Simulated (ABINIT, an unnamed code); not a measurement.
An input for ABINIT 10.8.3.22 (patched build) (RbBr (Pm-3m)):

```
acell 3*1.0 Angstrom
rprim 
  4.126077300000 0.000000000000 0.000000000000
  0.000000000000 4.126077300000 0.000000000000
  0.000000000000 0.000000000000 4.126077300000
ntypat 2
znucl 37 35
natom 2
typat 1 2
xred 
  0.000000000000 0.000000000000 0.000000000000
  0.500000000000 0.500000000000 0.500000000000
pp_dirpath "pseudos"
pseudos "Rb.upf, Br.upf"
ecut 18
ngkpt 4 4 4
nshiftk 1
shiftk 0 0 0
kptopt 1
chksymbreak 0
iscf -2
irdden 1
istwfk *1
nband 134
nbdbuf 12
tolwfr 1e-09
nstep 60
prtvol 0
indata_prefix "in"
outdata_prefix "out"
tmpdata_prefix "tmp"
```

```sh
abinit run.abi > log
```

Question: Estimate wall time and host memory on 1 MPI rank of Arm Neoverse V2, shared host.

It took 62 s; on shared hardware allow 31 s to 2.1 min. Peak host memory was 0.09 GiB.

[Paths, hosts, dates, memory and timing lines, banners, echoed tables and standing remarks are left out of the program output.]

[Logs are printed without paths, hosts, clocks, repeated set-up lines and the standing remarks that a program may print on its own settings, such as how far it seeks lower states.]

[Runs of the session that timed out or met a known fault of the program may be left out.]

[Hosts, paths, dates, database ids (printed as entryN), source tags and the programs' standing remarks are cut or masked in the printed files.]

[G0W0 gaps are taken among the corrected bands and points alone; a level outside them can change the order at an edge.]

[Where the unnamed code stands beside ABINIT at settings called matched, ABINIT's density can come from a denser mesh and the files from another edition; pairs whose starting gaps differed by over 0.03 eV were left out, so agreement reads better than it is.]
